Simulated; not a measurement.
# TiC (Fm-3m): optical mode 2 T1u, singlet against strain, fitted and tested on a withheld row

The database entry behind the starting cell differs from later determinations by our own check (0.1 to 0.3 % short, probably kX units), so it need not match the best structure at ambient conditions.

System: TiC (Fm-3m), 1 C and 1 Ti in the cell. From the study “TiC (Fm-3m) under biaxial strain in the (001) plane”.

Method: DFT LDA, scalar-relativistic, plane waves, PAW; PAW set soft_1. Settings shared by all rows: cutoff 420 eV. These are harmonic frequencies at zero temperature: anharmonic shifts, linewidths and thermal expansion are left out. The PAW files were made for PBE; the program adapts parts of them to the functional of the run, but their partial waves stay those of PBE, an approximation that was not tested in this session. Only the zone centre was solved, so an instability at another wavevector cannot show here.

Optical modes are counted from below at rest and tracked from member to member by their patterns, and modes that stay within 0.3 cm⁻¹ of each other stand once; labels, where given, are those at rest; the edges not held and the atoms are relaxed in each cell; all runs use 16×16×16 k points and Methfessel-Paxton smearing of 0.2 eV.

Results; the value marked ? is withheld:

| strain (%) | optical mode 2 T1u, singlet (cm⁻¹) |
| --- | --- |
| -4 | 510.95 |
| -3 | 525.23 |
| -2 | 536.98 |
| -1 | 546.65 |
| 0 | 554.88 |
| 1 | 562.59 |
| 2 | 569.87 |
| 3 | ? |
| 4 | 582.15 |

What optical mode 2 T1u, singlet should the row at strain = 3 % hold? Fit a suitable law to the other rows.

**Law.** A mode that keeps its pattern shifts smoothly with strain, linearly at first; a cubic holds the slope and its change. In symbols, ω = c0 + c1 x + c2 x² + c3 x³, x in %, with optical mode 2 T1u, singlet in cm⁻¹.

**Fit.** Least squares on 8 rows gives c0 = 555.255, c1 = 7.9296, c2 = -0.53588 and c3 = 0.060153.

| strain (%) | computed | fit | computed − fit |
| --- | --- | --- | --- |
| -4 | 510.95 | 511.113 | -0.163 |
| -3 | 525.23 | 525.019 | 0.211 |
| -2 | 536.98 | 536.771 | 0.209 |
| -1 | 546.65 | 546.729 | -0.079 |
| 0 | 554.88 | 555.255 | -0.375 |
| 1 | 562.59 | 562.709 | -0.119 |
| 2 | 569.87 | 569.452 | 0.418 |
| 4 | 582.15 | 582.249 | -0.099 |

At zero strain the mode shifts by 7.93 cm⁻¹, or 1.43 %, for each percent of strain.

**Prediction.** At strain = 3 % the law predicts 575.845 cm⁻¹. The computed value is 576.48 cm⁻¹, 0.635 above the prediction (0.1 % of it). The row lies between fitted rows, so this is an interpolation. The miss is 2.6 times the rms residual of the fit, 0.240.

Wall times in the study that this comes from, which may hold more runs than are used here (LDA, TiC, 2 atoms, cutoff 420 eV), all on 4 threads of Arm Neoverse V1, shared host:

| run | k-mesh | runs | wall time |
| --- | --- | --- | --- |
| cell relaxation | 8×8×8 | 1 | 1.2 s |
| cell relaxation | 16×16×16 | 10 | 1.7 to 9.8 s each |
| DFPT phonons | 16×16×16 | 9 | 6.8 to 18 s each |

[Hosts, paths, dates, database ids (printed as entryN), source tags and the programs' standing remarks are cut or masked in the printed files.]
